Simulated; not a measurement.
# CsH: doping and the phonons, part 2 of 3

Aim: how do added electrons or holes change the phonons of CsH? The cell was relaxed beforehand at this level; its volume lies 13.5 % under that of the starting entry.

DFT LDA, scalar-relativistic, plane waves, PAW.

So far: The structure; Tighter thresholds; Self-consistent run, charge -0.3 e/cell. The relaxed cell has a = 3.639 Å (conventional setting).

### 4. Phonons, charge -0.3 e/cell

The force constants come from the linear response of the density to a displacement.

input.yaml

```yaml
crystal:
  lattice:
    - [3.6385985973, 0.0, 0.0]
    - [0.0, 3.6385985973, 0.0]
    - [0.0, 0.0, 3.6385985973]
  atoms:
    - { symbol: Cs, position: [0.0, 0.0, 0.0] }
    - { symbol: H, position: [0.5, 0.5, 0.5] }
total_charge: -0.3
kpoints:
  mp_grid: { grid: [10, 10, 10] }
hamiltonian:
  xc: lda
scf:
  occupations: { method: fermi_dirac, width: 0.05 }
  n_extra_bands: 8
output:
  eigenvalues: true
phonons:
  method: dfpt
  qmesh: [2, 2, 2]
  temperatures: { t_max: 1000, t_step: 50 }
  qpath:
    path:
      - [[0.0, 0.0, 0.0], [0.0, 0.5, 0.0], [0.5, 0.5, 0.0], [0.0, 0.0, 0.0], [0.5, 0.5, 0.5], [0.0, 0.5, 0.0]]
      - [[0.5, 0.5, 0.5], [0.5, 0.5, 0.0]]
    npoints: 10
```

Started as:

```console
$ dft run input.yaml --threads 4 --pin off --max-ram 8192MiB --backend cpu --events-out ev --progress --plain --runs-dir out
```

Numbers of over 12 decimals in the logs are rounded to 6 here.

The program printed:

```text
[...]
Crystal: 2 atoms, lattice volume = 48.173 Å³
Basis set: ecut = 420 eV, 925 PW (Γ), exchange–correlation on 50×50×50 points (8 copies of the dense FFT grid, shifted against one another)
Bands: 14, of which v1, the nominal top of the filled ones, is band 5 counted from 1 (4 counted from 0)
Symmetry: 48 space group operations
k-points: 56 of 1000
[...]
SCF iter   1: F=—  HF=-5518.576161 eV  |F-HF|=—  |Δ(HF+E_count)|=         —  Δρ=1.59e-2  dr2=1.61e-1  ethr=1.77e-3  ⟨swp⟩=6.9  Hψ=5773  notcnv=0  defer=16
[...]
SCF iter   9: F=-5518.503595 eV  HF=-5518.503595 eV  |F-HF|=1.82e-12  |Δ(HF+E_count)|=  1.64e-11  Δρ=1.34e-8  dr2=1.08e-13  ethr=1.00e-12  ⟨swp⟩=11.0  Hψ=4628  notcnv=0
SCF 1 converged in 9 iterations: F = -5518.503595 eV  dr2 = 1.08e-13
[...]
NSCF: frozen V_eff on 56 k-points
[...]
DFPT response loops at q = (0, 0, 0) (fractional): preconditioner auto → Kerker (q_TF=auto, 2.110 Å⁻¹) (partly filled bands, converged f_vac=0.000); β = 1.00, the filter's whole step (`scf.mixing.beta` (0.50) is not read by the response loops under this deck's `scf.mixing.preconditioner`; to damp them name `kerker` or `kerker_dos`, under which they read `scf.mixing.beta`, and type it under 1.00, their step now; both keys bind the ground state too); Broyden in place of MSR1
[...]
SCF converged after 9 iterations
Free energy (F): -5518.503595 eV
[...]
Internal energy: -5518.496075 eV  (E = F + TS)
E sigma→0 (E₀):  -5518.499835 eV
Entropy (-TS):   -0.007520 eV (-3.760 meV/atom)
Fermi energy:    8.374898 eV
[...]
--- Band table (eV; the first three rows and the last of 56) ---
  k-point 0: bands = [... 1 lower, -2.2528, -2.2528, -2.2528, 2.9950, 8.3167, 8.3167, 13.4259, 15.5509, ... 5 higher]
  k-point 1: bands = [... 1 lower, -2.5300, -2.2310, -2.2310, 3.2080, 8.3859, 8.6049, 12.9068, 14.3535, ... 5 higher]
  k-point 2: bands = [... 1 lower, -3.1593, -2.1730, -2.1730, 3.7054, 8.5820, 9.1063, 12.3974, 13.1963, ... 5 higher]
  k-point 55: bands = [... 1 lower, -3.6220, -3.6220, -3.6220, 5.1690, 7.5654, 7.5654, 7.5654, 17.2202, ... 5 higher]
--- Phonons (Γ-DFPT): 2 representative perturbations + reference (Σ response iterations 7) ---
  ASR residual: 3.698e-5 → 0.000e0 eV/Å²; symmetrization residual: 1.369e-7 eV/Å²
  ASR residual per site (eV/Å²): 3.70e-5 1.16e-5
  Γ frequencies (cm⁻¹): 0.00 0.00 0.00 388.28 388.28 388.28
--- Phonons (arbitrary-q DFPT): 4 irreducible q on the 2×2×2 mesh ---
  q = [0.0000, 0.0000, 0.0000] (star 1, of the zone-centre solve; hermiticity 4.94e-7, symmetrization 1.58e-12): -0.00 -0.00 0.00 388.28 388.28 388.28
  q = [0.0000, 0.0000, -0.5000] (star 3, 4 solved perturbations in 684 linear systems a pass and spin channel, the states on 216 of 1000 k-point pairs; hermiticity 4.25e-15, symmetrization 1.51e-14): 32.13 32.13 89.79 429.77 429.77 577.51
[...]
q = [-0.5000, -0.5000, -0.5000] (star 1, 2 solved perturbations on 126 of 1000 k-point pairs; hermiticity 9.65e-15, symmetrization 1.89e-13): 71.29 71.29 71.29 493.84 493.84 493.84
  sum rule: each row above includes the acoustic sum rule's correction from the zone centre's row sums; it moved no ω² by more than (1.77 cm⁻¹)²
  mesh force constants: q→R imaginary residual 6.63e-19; ASR residual 3.698e-5 → 0.000e0 eV/Å²; symmetrization residual 1.554e-15 eV/Å²
  interpolated dispersion: 62 rows × 6 modes
  density of states and harmonic sums: on the 18×18×18 q-mesh, interpolated from the force constants of a 2×2×2 supercell (no non-analytic term)
  largest difference from the sums on the solved wave vectors: F 8.01e-2 eV, S 1.12e-4 and C_V 3.23e-5 eV/K
  zero-point energy: 0.096669 eV/cell   skipped modes (ω ≤ 0): 3   left out of the sums: 8.57e-5 of the cell's modes: C_V's classical limit lies that fraction below 3 k_B per atom; for a crystal, a wire or a layer, F and S can be off by more, and a phonons.interpolated_qmesh denser along its periods is the remedy for the sampling
```

Elapsed: 18 s, on 4 threads of Arm Neoverse V2, shared host; peak memory 0.6 GiB.

Numbers from this step:

* Γ frequencies: 0, 0, 0, 388.3, 388.3, 388.3 cm⁻¹ (negative: imaginary), no LO-TO term
* lowest on path: 0 cm⁻¹
* zero point energy: 0.09667 eV/cell
* point group: m-3m
* unstable on mesh: no
* share imaginary: 0
* highest frequency: 575.8 cm⁻¹
* mean frequency: 259.9 cm⁻¹
* phonon gap: 89.3, 388.3 cm⁻¹, widest gap in the spectrum
* Debye temperature moment2: 613 K, from the second moment of the spectrum
* log mean frequency: 159.1 cm⁻¹

No LO-TO term. Phonon branches along the path, in cm⁻¹:

| point | branch 1 | branch 2 | branch 3 | branch 4 | branch 5 | branch 6 |
| --- | --- | --- | --- | --- | --- | --- |
| Γ | 0 | 0 | 0 | 388 | 388 | 388 |
| halfway | 24 | 24 | 65 | 410 | 410 | 492 |
| X | 32 | 32 | 90 | 430 | 430 | 578 |
| halfway | 33 | 62 | 86 | 415 | 454 | 530 |
| M | 35 | 82 | 82 | 400 | 478 | 478 |
| halfway | 29 | 63 | 64 | 412 | 474 | 474 |
| Γ | 0 | 0 | 0 | 388 | 388 | 388 |
| halfway | 61 | 61 | 62 | 463 | 463 | 463 |
| R | 71 | 71 | 71 | 494 | 494 | 494 |
| halfway | 59 | 59 | 82 | 452 | 452 | 508 |
| X | 32 | 32 | 90 | 430 | 430 | 578 |
| jump to R | 71 | 71 | 71 | 494 | 494 | 494 |
| halfway | 56 | 77 | 77 | 450 | 486 | 486 |
| M | 35 | 82 | 82 | 400 | 478 | 478 |

The phonon branches as a text plot (rows in cm⁻¹):

```
    565 |      ****                                    ***
    541 |     *    *                                  *
    517 |    *      *                               **
    493 |   *        **  ****               ********      ****
    469 |           *****    *          ****      **       ** ***
    445 |  *      **          **     ***            ***      *
    421 | * *********     ****  *   *                  ***    **
    397 |***         *****    ******                            *
    373 |
    349 |
    325 |
    301 |
    277 |
    253 |
    229 |
    205 |
    180 |
    156 |
    132 |
    108 |
     84 |    **************                      ********* ******
     60 |   *      **      ****        ***************    ****
     36 | ** ********************   ***               ****    ***
     12 |****                  *****
         Γ      X      M          Γ            R        X|R     M
```

The phonon density of states has structure finer than the step of the table below, so its rows give means over 20 cm⁻¹, whole bins alone (the curve runs from 2.5 to 578 cm⁻¹). Peaks (cm⁻¹: height): 32.5: 0.0540, 77.5: 0.0712, 427.5: 0.0351, 487.5: 0.0359.

Tetrahedra on 18 18 18, mean over bins of 5 cm⁻¹. Phonon density of states against wavenumber; means over each step:

wavenumber (cm⁻¹), phonon density of states (1/cm⁻¹/cell) and a bar:
```
       20     0.0099 ######
       40     0.0435 #########################
       60     0.0440 ##########################
       80     0.0512 ##############################
      100     0.0012 #
      120     0.0000 
      140     0.0000 
      160     0.0000 
      180     0.0000 
      200     0.0000 
      220     0.0000 
      240     0.0000 
      260     0.0000 
      280     0.0000 
      300     0.0000 
      320     0.0000 
      340     0.0000 
      360     0.0000 
      380     0.0001 
      400     0.0072 ####
      420     0.0308 ##################
      440     0.0258 ###############
      460     0.0235 ##############
      480     0.0311 ##################
      500     0.0167 ##########
      520     0.0076 ####
      540     0.0046 ###
      560     0.0024 #
```

### 5. Self-consistent run, charge -0.12 e/cell

input.yaml, the sections that differ from step 4:

```yaml
total_charge: -0.12
output:
  forces: true
  stress: true
  eigenvalues: true
  populations: true
# crystal, kpoints, hamiltonian, scf: as in step 4
# phonons: removed
```

The program printed:

```text
[...]
Crystal: 2 atoms, lattice volume = 48.173 Å³
Basis set: ecut = 420 eV, 925 PW (Γ)
Bands: 14, of which v1, the nominal top of the filled ones, is band 5 counted from 1 (4 counted from 0)
Symmetry: 48 space group operations
[...]
k-points: 56 of 1000
[...]
k-point 2: bands = [... 1 lower, -3.1050, -2.1266, -2.1266, 3.8046, 8.6692, 9.1974, 12.4928, 13.2768, ... 5 higher]
  k-point 55: bands = [... 1 lower, -3.5694, -3.5694, -3.5694, 5.2630, 7.6705, 7.6705, 7.6705, 17.2959, ... 5 higher]
--- Löwdin populations: 2 sites ---
  site symbol       q [e]
     0     Cs      8.3092
     1      H      1.5708
  spilling = 0.023718 (of n_electrons = 10.120000)
[key lines of the parts left out:]
SCF converged after 7 iterations
Free energy (F): -5519.997494 eV
Fermi energy:    8.162412 eV
P = ⅓ Tr σ = -2.0540 GPa (-20.540 kbar)
```

Elapsed: 0.91 s, on 4 threads; peak memory 0.32 GiB.

### 6. Phonons, charge -0.12 e/cell

input.yaml, the sections that differ from step 5:

```yaml
output:
  eigenvalues: true
phonons:
  method: dfpt
  qmesh: [2, 2, 2]
  temperatures: { t_max: 1000, t_step: 50 }
  qpath:
    path:
      - [[0.0, 0.0, 0.0], [0.0, 0.5, 0.0], [0.5, 0.5, 0.0], [0.0, 0.0, 0.0], [0.5, 0.5, 0.5], [0.0, 0.5, 0.0]]
      - [[0.5, 0.5, 0.5], [0.5, 0.5, 0.0]]
    npoints: 10
# crystal, total_charge, kpoints, hamiltonian, scf: as in step 5
```

The program printed:

```text
[...]
Crystal: 2 atoms, lattice volume = 48.173 Å³
Basis set: ecut = 420 eV, 925 PW (Γ), exchange–correlation on 50×50×50 points (8 copies of the dense FFT grid, shifted against one another)
Bands: 14, of which v1, the nominal top of the filled ones, is band 5 counted from 1 (4 counted from 0)
Symmetry: 48 space group operations
k-points: 56 of 1000
[...]
k-point 55: bands = [... 1 lower, -3.5695, -3.5695, -3.5695, 5.2629, 7.6704, 7.6704, 7.6704, 17.2958, ... 5 higher]
[...]
ASR residual: 1.209e-5 → 0.000e0 eV/Å²; symmetrization residual: 1.433e-7 eV/Å²
  ASR residual per site (eV/Å²): 1.21e-5 5.07e-6
  Γ frequencies (cm⁻¹): 0.00 0.00 0.00 409.73 409.73 409.73
--- Phonons (arbitrary-q DFPT): 4 irreducible q on the 2×2×2 mesh ---
[...]
interpolated dispersion: 62 rows × 6 modes
[...]
[key lines of the parts left out:]
SCF converged after 9 iterations
Free energy (F): -5519.997494 eV
Fermi energy:    8.162368 eV
```

The job ended after 18 s (4 threads; peak memory 0.59 GiB; 66 s of CPU time).

### 7. Ground state, charge -0.04 e/cell

input.yaml, the sections that differ from step 6:

```yaml
total_charge: -0.04
output:
  forces: true
  stress: true
  eigenvalues: true
  populations: true
# crystal, kpoints, hamiltonian, scf: as in step 6
# phonons: removed
```

The program printed:

```text
[...]
Crystal: 2 atoms, lattice volume = 48.173 Å³
Basis set: ecut = 420 eV, 925 PW (Γ)
Bands: 14, of which v1, the nominal top of the filled ones, is band 5 counted from 1 (4 counted from 0)
Symmetry: 48 space group operations
[...]
k-points: 56 of 1000
[...]
k-point 2: bands = [... 1 lower, -3.0771, -2.1018, -2.1018, 3.8494, 8.7100, 9.2401, 12.5366, 13.3150, ... 5 higher]
  k-point 55: bands = [... 1 lower, -3.5423, -3.5423, -3.5423, 5.3040, 7.7197, 7.7197, 7.7197, 17.3320, ... 5 higher]
--- Löwdin populations: 2 sites ---
  site symbol       q [e]
     0     Cs      8.2980
     1      H      1.5711
  spilling = 0.017016 (of n_electrons = 10.040000)
[key lines of the parts left out:]
SCF converged after 6 iterations
Free energy (F): -5520.643601 eV
Fermi energy:    7.960657 eV
P = ⅓ Tr σ = -0.7369 GPa (-7.369 kbar)
```

The job ended after 0.83 s (4 threads; peak memory 0.32 GiB).

### 8. Phonons, charge -0.04 e/cell

input.yaml, the sections that differ from step 7:

```yaml
output:
  eigenvalues: true
phonons:
  method: dfpt
  qmesh: [2, 2, 2]
  temperatures: { t_max: 1000, t_step: 50 }
  qpath:
    path:
      - [[0.0, 0.0, 0.0], [0.0, 0.5, 0.0], [0.5, 0.5, 0.0], [0.0, 0.0, 0.0], [0.5, 0.5, 0.5], [0.0, 0.5, 0.0]]
      - [[0.5, 0.5, 0.5], [0.5, 0.5, 0.0]]
    npoints: 10
# crystal, total_charge, kpoints, hamiltonian, scf: as in step 7
```

The program printed:

```text
[...]
Crystal: 2 atoms, lattice volume = 48.173 Å³
Basis set: ecut = 420 eV, 925 PW (Γ), exchange–correlation on 50×50×50 points (8 copies of the dense FFT grid, shifted against one another)
Bands: 14, of which v1, the nominal top of the filled ones, is band 5 counted from 1 (4 counted from 0)
Symmetry: 48 space group operations
k-points: 56 of 1000
[...]
k-point 55: bands = [... 1 lower, -3.5424, -3.5424, -3.5424, 5.3037, 7.7197, 7.7197, 7.7197, 17.3318, ... 5 higher]
[...]
ASR residual: 3.101e-5 → 0.000e0 eV/Å²; symmetrization residual: 1.656e-7 eV/Å²
  ASR residual per site (eV/Å²): 3.10e-5 4.21e-6
  Γ frequencies (cm⁻¹): 0.00 0.00 0.00 402.67 402.67 402.67
--- Phonons (arbitrary-q DFPT): 4 irreducible q on the 2×2×2 mesh ---
[...]
interpolated dispersion: 62 rows × 6 modes
[...]
[key lines of the parts left out:]
SCF converged after 9 iterations
Free energy (F): -5520.643601 eV
Fermi energy:    7.960593 eV
```

The job ended after 17 s (4 threads; peak memory 0.6 GiB; 65 s of CPU time).

### 9. Self-consistent run, charge 0 e/cell

input.yaml, the sections that differ from step 8:

```yaml
output:
  forces: true
  stress: true
  eigenvalues: true
  populations: true
# crystal, kpoints, hamiltonian, scf: as in step 8
# total_charge: removed
# phonons: removed
```

The program printed:

```text
[...]
Crystal: 2 atoms, lattice volume = 48.173 Å³
Basis set: ecut = 420 eV, 925 PW (Γ)
Bands: 13, of which v1, the nominal top of the filled ones, is band 5 counted from 1 (4 counted from 0)
Symmetry: 48 space group operations
[...]
k-points: 56 of 1000
[...]
k-point 2: bands = [... 1 lower, -3.0628, -2.0891, -2.0891, 3.8725, 8.7305, 9.2618, 12.5590, 13.3344, ... 4 higher]
  k-point 55: bands = [... 1 lower, -3.5285, -3.5285, -3.5285, 5.3252, 7.7449, 7.7449, 7.7449, 17.3502, ... 4 higher]
--- Löwdin populations: 2 sites ---
  site symbol       q [e]
     0     Cs      8.2956
     1      H      1.5716
  spilling = 0.013281 (of n_electrons = 10.000000)
[key lines of the parts left out:]
SCF converged after 6 iterations
Free energy (F): -5520.958440 eV
Fermi energy:    6.536995 eV
P = ⅓ Tr σ = -0.0034 GPa (-0.034 kbar)
```

Elapsed: 0.72 s, on 4 threads; peak memory 0.31 GiB; 2.2 s of CPU time.

At this level the gap is 2.42 eV on the k-mesh of the self-consistent run, which can miss the band edges.

### 10. Phonons, charge 0 e/cell

input.yaml, the sections that differ from step 9:

```yaml
output:
  eigenvalues: true
phonons:
  method: dfpt
  qmesh: [2, 2, 2]
  temperatures: { t_max: 1000, t_step: 50 }
  qpath:
    path:
      - [[0.0, 0.0, 0.0], [0.0, 0.5, 0.0], [0.5, 0.5, 0.0], [0.0, 0.0, 0.0], [0.5, 0.5, 0.5], [0.0, 0.5, 0.0]]
      - [[0.5, 0.5, 0.5], [0.5, 0.5, 0.0]]
    npoints: 10
# crystal, kpoints, hamiltonian, scf: as in step 9
```

The program printed:

```text
[...]
Crystal: 2 atoms, lattice volume = 48.173 Å³
Basis set: ecut = 420 eV, 925 PW (Γ), exchange–correlation on 50×50×50 points (8 copies of the dense FFT grid, shifted against one another)
Bands: 13, of which v1, the nominal top of the filled ones, is band 5 counted from 1 (4 counted from 0)
Symmetry: 48 space group operations
k-points: 56 of 1000
[...]
optical modes at Γ + LO–TO along q̂ = [0.0000, 1.0000, 0.0000]:
      ω (cm⁻¹)  modes    IR ((D/Å)²/amu)
        416.20      2            62.5847
        709.19      1            31.2924
  optical modes at Γ + LO–TO along q̂ = [0.0000, 0.0000, 1.0000]:
      ω (cm⁻¹)  modes    IR ((D/Å)²/amu)
        416.20      2            62.5847
        709.19      1            31.2924
--- Phonons (arbitrary-q DFPT): 4 irreducible q on the 2×2×2 mesh ---
[...]
interpolated dispersion: 63 rows × 6 modes
[...]
[key lines of the parts left out:]
SCF converged after 7 iterations
Free energy (F): -5520.958440 eV
Fermi energy:    6.537001 eV
```

Elapsed: 21 s, on 4 threads; peak memory 0.62 GiB; 78 s of CPU time.

LO-TO term included. The phonon branches at the labelled points (cm⁻¹):

| point | branch 1 | branch 2 | branch 3 | branch 4 | branch 5 | branch 6 |
| --- | --- | --- | --- | --- | --- | --- |
| Γ | 0 | 0 | 0 | 416 | 416 | 709 |
| halfway | 25 | 25 | 68 | 458 | 458 | 716 |
| X | 32 | 32 | 96 | 498 | 498 | 722 |
| halfway | 30 | 66 | 91 | 453 | 503 | 612 |
| M | 28 | 86 | 86 | 404 | 493 | 493 |
| halfway | 28 | 64 | 70 | 456 | 497 | 654 |
| Γ | 0 | 0 | 0 | 416 | 416 | 709 |
| halfway | 62 | 62 | 69 | 487 | 487 | 616 |
| R | 80 | 80 | 80 | 573 | 573 | 573 |
| halfway | 62 | 64 | 87 | 478 | 520 | 571 |
| X | 32 | 32 | 96 | 498 | 498 | 722 |
| jump to R | 80 | 80 | 80 | 573 | 573 | 573 |
| halfway | 60 | 83 | 83 | 497 | 534 | 534 |
| M | 28 | 86 | 86 | 404 | 493 | 493 |

The phonon branches as a text plot (rows in cm⁻¹):

```
    707 |*********             ******                   **
    677 |         *           *      **                *
    647 |          *         *         *              *
    617 |                  **           *            *
    587 |           *     *              **   **
    557 |            *                     ***  *****     ***
    527 |             *  *                 *      ***       **
    497 |     *****************         ***        * *****   ****
    466 |   **    **         ***     ***            ***
    436 | **        **   ****  *** **                         **
    406 |*            ***        **                             *
    376 |
    346 |
    316 |
    286 |
    256 |
    226 |
    196 |
    166 |
    135 |
    105 |      *****                                  ****
     75 |   ***     **********         ***************    *******
     45 |  *   *****          ***   ****             *****   ****
     15 |******     ****************
         Γ      X      M          Γ            R        X|R     M
```

For the highest frequency, step 4 gave 576 cm⁻¹; this run, with charge 0 e/cell, gives 722 cm⁻¹ (+25 %).

### 11. Ground state, charge 0.04 e/cell

input.yaml, the sections that differ from step 10:

```yaml
total_charge: 0.04
output:
  forces: true
  stress: true
  eigenvalues: true
  populations: true
# crystal, kpoints, hamiltonian, scf: as in step 10
# phonons: removed
```

The program printed:

```text
[...]
Crystal: 2 atoms, lattice volume = 48.173 Å³
Basis set: ecut = 420 eV, 925 PW (Γ)
Bands: 13, of which v1, the nominal top of the filled ones, is band 5 counted from 1 (4 counted from 0)
Symmetry: 48 space group operations
[...]
k-points: 56 of 1000
[...]
k-point 2: bands = [... 1 lower, -3.0337, -2.0583, -2.0583, 3.8474, 8.7627, 9.2871, 12.5601, 13.3559, ... 4 higher]
  k-point 55: bands = [... 1 lower, -3.4971, -3.4971, -3.4971, 5.2724, 7.7664, 7.7664, 7.7664, 17.3810, ... 4 higher]
--- Löwdin populations: 2 sites ---
  site symbol       q [e]
     0     Cs      8.2881
     1      H      1.5446
  spilling = 0.012782 (of n_electrons = 9.960000)
[key lines of the parts left out:]
SCF converged after 6 iterations
Free energy (F): -5521.166152 eV
Fermi energy:    5.074404 eV
P = ⅓ Tr σ = 0.5254 GPa (5.254 kbar)
```

Wall time 0.81 s (4 threads); peak memory 0.32 GiB; 2.4 s of CPU time.

(Continued in part 3 of 3.)

[Launcher and loader lines and one remark on files are left out of these logs.]

[Logs are printed without paths, hosts, clocks, repeated set-up lines and the standing remarks that a program may print on its own settings, such as how far it seeks lower states.]

[Hosts, paths, dates, database ids (printed as entryN), source tags and the programs' standing remarks are cut or masked in the printed files.]
